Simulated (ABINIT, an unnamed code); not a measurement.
## Pt (Fm-3m): phonons and their coupling to the electrons

Aim: phonons of metallic Pt (Fm-3m) and how strongly they couple to the electrons.

Method: DFT PBE, scalar-relativistic, plane waves, PseudoDojo norm-conserving pseudopotentials, in ABINIT 10.8.3.

## (1) Set-up

Symmetry: Fm-3m, No. 225, cubic system. Conventional cell: a = 3.922 Å, b = 3.922 Å, c = 3.922 Å, α = 90.00°, β = 90.00°, γ = 90.00°. Pt has 12 Pt at 2.77 Å nearest.

## (2) A first look

A first run with smearing and empty bands tells whether the crystal has a gap, which decides between fixed occupations and smearing later on.

The input, probe.abi:

```
# ground state
tolvrs 1.0d-08
prtden 1
prtwf 1

# basis, mesh and filling
ecut 38.0
ngkpt 8 8 8
nshiftk 1
shiftk 0.0 0.0 0.0
istwfk *1
occopt 7
tsmear 0.005
nband 15
nstep 100
diemac 9.0
prtebands 0
prtgsr 0

# cell and atoms
acell 5.240458805 5.240458805 5.240458805
rprim 
    0.0 0.7071067812 0.7071067812
    0.7071067812 0.0 0.7071067812
    0.7071067812 0.7071067812 0.0
ntypat 1
znucl 78
natom 1
typat 1
xred 
    0.0 0.0 0.0
pp_dirpath "./pseudo"
pseudos "Pt.upf"
```

Command:

```bash
> OMP_NUM_THREADS=1 mpirun -n 8 abinit probe.abi > probe.log
```

Numbers of over 12 decimals in the logs are rounded to 6 here.

probe.abo, the main output file:

```text
[banners, grids, parts of the stress and lines that vanish by symmetry left out]
- input  file    -> probe.abi
- output file    -> probe.abo
- root for input  files -> probei
[...]
Symmetries : space group Fm -3 m (#225); Bravais cF (face-center cubic)
[...]
mpw =        1158          nfft =       27000          nkpt =          29
[...]
== DATASET  1 ==================================================================
[...]
cutoff_energies: {ecut:  38.0, pawecutdg:  -1.0, }
[...]
ETOT  1  -130.54230124099    -1.305E+02 1.963E-01 7.062E+01
 ETOT  2  -130.57818887782    -3.589E-02 7.627E-02 5.092E+01
 ETOT  3  -130.59162019427    -1.343E-02 3.512E-03 5.703E-03
 ETOT  4  -130.59162213544    -1.941E-06 1.437E-03 3.273E-04
 ETOT  5  -130.59162219996    -6.451E-08 2.283E-04 1.196E-06
 ETOT  6  -130.59162220008    -1.233E-10 1.690E-04 3.180E-09
 At SCF step    6       vres2   =  3.18E-09 < tolvrs=  1.00E-08 =>converged.
[...]
sigma(1 1)= -2.74836484E-04  sigma(3 2)=  0.00000000E+00
  sigma(2 2)= -2.74836484E-04  sigma(3 1)=  0.00000000E+00
  sigma(3 3)= -2.74836484E-04  sigma(2 1)=  0.00000000E+00
[...]
convergence: {deltae: -1.233E-10, res2:  3.180E-09, residm:  1.690E-04, diffor: null, }
etotal    :  -1.30591622E+02
[...]
sigma(1 1)= -2.74836484E-04  sigma(3 2)=  0.00000000E+00
  sigma(2 2)= -2.74836484E-04  sigma(3 1)=  0.00000000E+00
  sigma(3 3)= -2.74836484E-04  sigma(2 1)=  0.00000000E+00
[...]
- sigma(1 1)= -8.08596853E+00  sigma(3 2)=  0.00000000E+00
- sigma(2 2)= -8.08596853E+00  sigma(3 1)=  0.00000000E+00
- sigma(3 3)= -8.08596853E+00  sigma(2 1)=  0.00000000E+00
[...]
fcart     -0.0000000000E+00 -0.0000000000E+00 -0.0000000000E+00
           strten     -2.7483648426E-04 -2.7483648426E-04 -2.7483648426E-04
================================================================================

[key lines of the parts left out:]
pressure_GPa:   8.0860E+00
```

Run time: 3.7 s. Hardware: 8 MPI ranks of Intel Xeon 6975P-C (Granite Rapids), shared host.

This step gave:

```
volume per atom   : 15.08 Å³
pressure          : 8.086 GPa
gap on the k-mesh : 0 eV
```

No gap opens on this mesh, so smearing is kept; the printed pressure holds the stress of the finite basis too.

## (3) Relaxing the cell and atoms

The harmonic expansion needs vanishing forces, and a free crystal bears no stress, so cell and atoms are brought to rest. Stress is more sensitive to the basis than forces are: the last 3 Ha under the cutoff are smoothed with ecutsm, and the cutoff is raised above that of the later runs.

The input, relax.abi:

```
# relaxation
ionmov 2
optcell 2
dilatmx 1.08
ntime 40
tolmxf 1.0d-05
tolvrs 1.0d-14
prtwf 0
prtden 0
chksymtnons 0

# basis, mesh and filling
ecut 47.0
ecutsm 3.0
ngkpt 12 12 12
nshiftk 1
shiftk 0.0 0.0 0.0
istwfk *1
occopt 7
tsmear 0.01
nband 15
nstep 100
diemac 1000000.0
prtebands 0
prtgsr 0

# cell and atoms
acell 5.240458805 5.240458805 5.240458805
rprim 
    0.0 0.7071067812 0.7071067812
    0.7071067812 0.0 0.7071067812
    0.7071067812 0.7071067812 0.0
ntypat 1
znucl 78
natom 1
typat 1
xred 
    0.0 0.0 0.0
pp_dirpath "./pseudo"
pseudos "Pt.upf"
```

Command:

```bash
> OMP_NUM_THREADS=1 mpirun -n 8 abinit relax.abi > relax.log
```

relax.abo, the main output file:

```text
[banners, grids, parts of the stress and lines that vanish by symmetry left out]
- input  file    -> relax.abi
- output file    -> relax.abo
- root for input  files -> relaxi
[...]
Symmetries : space group Fm -3 m (#225); Bravais cF (face-center cubic)
[...]
mpw =        1996          nfft =       46656          nkpt =          72
[...]
== DATASET  1 ==================================================================
[...]
cutoff_energies: {ecut:  47.0, pawecutdg:  -1.0, }
[...]
ETOT  1  -130.54121187592    -1.305E+02 1.517E-01 1.100E+02
 ETOT  2  -130.58348593189    -4.227E-02 7.328E-03 6.430E+01
 ETOT  3  -130.59323314696    -9.747E-03 3.054E-02 1.008E-02
 ETOT  4  -130.59323879009    -5.643E-06 4.919E-03 9.847E-04
 ETOT  5  -130.59323889876    -1.087E-07 2.780E-03 2.638E-06
[...]
At SCF step    9       vres2   =  2.76E-15 < tolvrs=  1.00E-14 =>converged.
[...]
sigma(1 1)= -3.37103134E-04  sigma(3 2)=  0.00000000E+00
  sigma(2 2)= -3.37103134E-04  sigma(3 1)=  0.00000000E+00
  sigma(3 3)= -3.37103134E-04  sigma(2 1)=  0.00000000E+00
[...]
convergence: {deltae: -2.274E-13, res2:  2.762E-15, residm:  4.089E-04, diffor: null, }
etotal    :  -1.30593239E+02
[...]
ETOT  1  -130.57980931924    -1.306E+02 2.244E-04 9.770E+01
[...]
At SCF step    9       vres2   =  1.71E-16 < tolvrs=  1.00E-14 =>converged.
[...]
sigma(1 1)= -5.25853970E-05  sigma(3 2)=  0.00000000E+00
  sigma(2 2)= -5.25853970E-05  sigma(3 1)=  0.00000000E+00
  sigma(3 3)= -5.25853970E-05  sigma(2 1)=  0.00000000E+00
[...]
convergence: {deltae: -2.615E-12, res2:  1.714E-16, residm:  1.054E-05, diffor: null, }
etotal    :  -1.30593833E+02
[...]
ETOT  1  -130.59332111880    -1.306E+02 2.619E-05 3.618E+00
[...]
At SCF step    8       vres2   =  1.01E-15 < tolvrs=  1.00E-14 =>converged.
[...]
sigma(1 1)= -3.41609686E-06  sigma(3 2)=  0.00000000E+00
  sigma(2 2)= -3.41609686E-06  sigma(3 1)=  0.00000000E+00
  sigma(3 3)= -3.41609686E-06  sigma(2 1)=  0.00000000E+00
[...]
convergence: {deltae: -4.547E-12, res2:  1.006E-15, residm:  5.543E-06, diffor: null, }
etotal    :  -1.30593849E+02
[...]
ETOT  1  -130.59384689651    -1.306E+02 4.733E-06 1.760E-02
[...]
ETOT  6  -130.59384946636    -3.979E-12 2.452E-06 3.806E-12
 ETOT  7  -130.59384946635     4.547E-12 9.876E-07 7.162E-15
 At SCF step    7       vres2   =  7.16E-15 < tolvrs=  1.00E-14 =>converged.
[...]
sigma(1 1)= -3.97913340E-08  sigma(3 2)=  0.00000000E+00
  sigma(2 2)= -3.97913340E-08  sigma(3 1)=  0.00000000E+00
  sigma(3 3)= -3.97913340E-08  sigma(2 1)=  0.00000000E+00
[...]
convergence: {deltae:  4.547E-12, res2:  7.162E-15, residm:  9.876E-07, diffor: null, }
etotal    :  -1.30593849E+02
[...]
At Broyd/MD step   4, gradients are converged :
[...]
sigma(1 1)= -3.97913340E-08  sigma(3 2)=  0.00000000E+00
  sigma(2 2)= -3.97913340E-08  sigma(3 1)=  0.00000000E+00
  sigma(3 3)= -3.97913340E-08  sigma(2 1)=  0.00000000E+00
[...]
- sigma(1 1)= -1.17070146E-03  sigma(3 2)=  0.00000000E+00
- sigma(2 2)= -1.17070146E-03  sigma(3 1)=  0.00000000E+00
- sigma(3 3)= -1.17070146E-03  sigma(2 1)=  0.00000000E+00
[...]
fcart     -0.0000000000E+00 -0.0000000000E+00 -0.0000000000E+00
           strten     -3.9791334006E-08 -3.9791334006E-08 -3.9791333999E-08
================================================================================

[key lines of the parts left out:]
pressure_GPa:   1.1707E-03
Total energy (etotal) [Ha]= -1.30593849466355E+02
```

It took 34 s on 8 MPI ranks.

The steps of the relaxation:

```csv
step,energy less that of the first step (eV),largest force (eV/Å),volume (Å³)
1,0.0000,0.0000,15.08
2,-0.0162,0.0000,15.54
3,-0.0166,0.0000,15.63
4,-0.0166,0.0000,15.64
```

```csv
"conventional cell, symmetrised",before,after,change
a (Å),3.922,3.970,+1.2 %
b (Å),3.922,3.970,+1.2 %
c (Å),3.922,3.970,+1.2 %
volume (Å³/atom),15.08,15.64,+3.7 %
```

The relaxed structure:

```xyz
1
Lattice="0.0000 1.9848 1.9848 1.9848 0.0000 1.9848 1.9848 1.9848 0.0000" Properties=species:S:1:pos:R:3 pbc="T T T"
Pt    0.0000    0.0000    0.0000
```

Numbers from this step:

| Quantity | Value |
| --- | --- |
| volume per atom | 15.64 Å³ |
| pressure | 0.001171 GPa |

The volume changes by +3.7 % in this run and stands +3.7 % from the first cell.

## (4) Ground state

First-order wavefunctions inherit every error of the ground state, hence the very tight tolvrs. Smearing stays on, as the first look found no gap above 0.3 eV.

The input, gs.abi:

```
# ground state
tolvrs 1.0d-16
prtden 1
prtwf 1

# basis, mesh and filling
ecut 38.0
ngkpt 12 12 12
nshiftk 1
shiftk 0.0 0.0 0.0
istwfk *1
occopt 7
tsmear 0.01
nband 15
nstep 100
diemac 1000000.0
prtebands 0
prtgsr 0

# cell and atoms
acell 5.304318594 5.304318594 5.304318594
rprim 
    0.0 0.7071067812 0.7071067812
    0.7071067812 0.0 0.7071067812
    0.7071067812 0.7071067812 0.0
ntypat 1
znucl 78
natom 1
typat 1
xred 
    0.0 0.0 0.0
pp_dirpath "./pseudo"
pseudos "Pt.upf"
```

Command:

```bash
> OMP_NUM_THREADS=1 mpirun -n 8 abinit gs.abi > gs.log
```

gs.abo, the main output file:

```text
[banners, grids, parts of the stress and lines that vanish by symmetry left out]
- input  file    -> gs.abi
- output file    -> gs.abo
- root for input  files -> gsi
[...]
Symmetries : space group Fm -3 m (#225); Bravais cF (face-center cubic)
[...]
mpw =        1243          nfft =       27000          nkpt =          72
[...]
== DATASET  1 ==================================================================
[...]
cutoff_energies: {ecut:  38.0, pawecutdg:  -1.0, }
[...]
ETOT  1  -130.54541445777    -1.305E+02 2.289E-01 6.747E+01
 ETOT  2  -130.58201829363    -3.660E-02 1.751E-02 4.327E+01
 ETOT  3  -130.59368253175    -1.166E-02 6.831E-03 6.340E-03
 ETOT  4  -130.59368513063    -2.599E-06 2.499E-03 5.418E-04
 ETOT  5  -130.59368523328    -1.027E-07 1.380E-03 2.680E-06
[...]
ETOT  9  -130.59368523351     2.785E-12 1.032E-04 3.653E-16
 ETOT 10  -130.59368523351    -2.956E-12 7.554E-05 5.475E-19
 At SCF step   10       vres2   =  5.48E-19 < tolvrs=  1.00E-16 =>converged.
[...]
sigma(1 1)=  2.65425798E-05  sigma(3 2)=  0.00000000E+00
  sigma(2 2)=  2.65425798E-05  sigma(3 1)=  0.00000000E+00
  sigma(3 3)=  2.65425798E-05  sigma(2 1)=  0.00000000E+00
[...]
convergence: {deltae: -2.956E-12, res2:  5.475E-19, residm:  7.554E-05, diffor: null, }
etotal    :  -1.30593685E+02
[...]
sigma(1 1)=  2.65425798E-05  sigma(3 2)=  0.00000000E+00
  sigma(2 2)=  2.65425798E-05  sigma(3 1)=  0.00000000E+00
  sigma(3 3)=  2.65425798E-05  sigma(2 1)=  0.00000000E+00
[...]
- sigma(1 1)=  7.80909658E-01  sigma(3 2)=  0.00000000E+00
- sigma(2 2)=  7.80909658E-01  sigma(3 1)=  0.00000000E+00
- sigma(3 3)=  7.80909658E-01  sigma(2 1)=  0.00000000E+00
[...]
fcart     -0.0000000000E+00 -0.0000000000E+00 -0.0000000000E+00
           strten      2.6542579794E-05  2.6542579794E-05  2.6542579794E-05
================================================================================

[key lines of the parts left out:]
pressure_GPa:  -7.8091E-01
```

Elapsed: 7.9 s, on 8 MPI ranks; 62 s of CPU time.

Numbers from this step:

| Item | Value |
| --- | --- |
| pressure | -0.7809 GPa |

The cell stands at -0.78 GPa: the relaxation ran with a smoothed and higher cutoff, and the difference is a stress of the finite basis.

[end of part 1 of 6]

[Host names and launcher messages were left out of these logs when they were recorded.]

[Logs are printed without paths, hosts, clocks, repeated set-up lines and the standing remarks that a program may print on its own settings, such as how far it seeks lower states.]

[Hosts, paths, dates, database ids (printed as entryN), source tags and the programs' standing remarks are cut or masked in the printed files.]
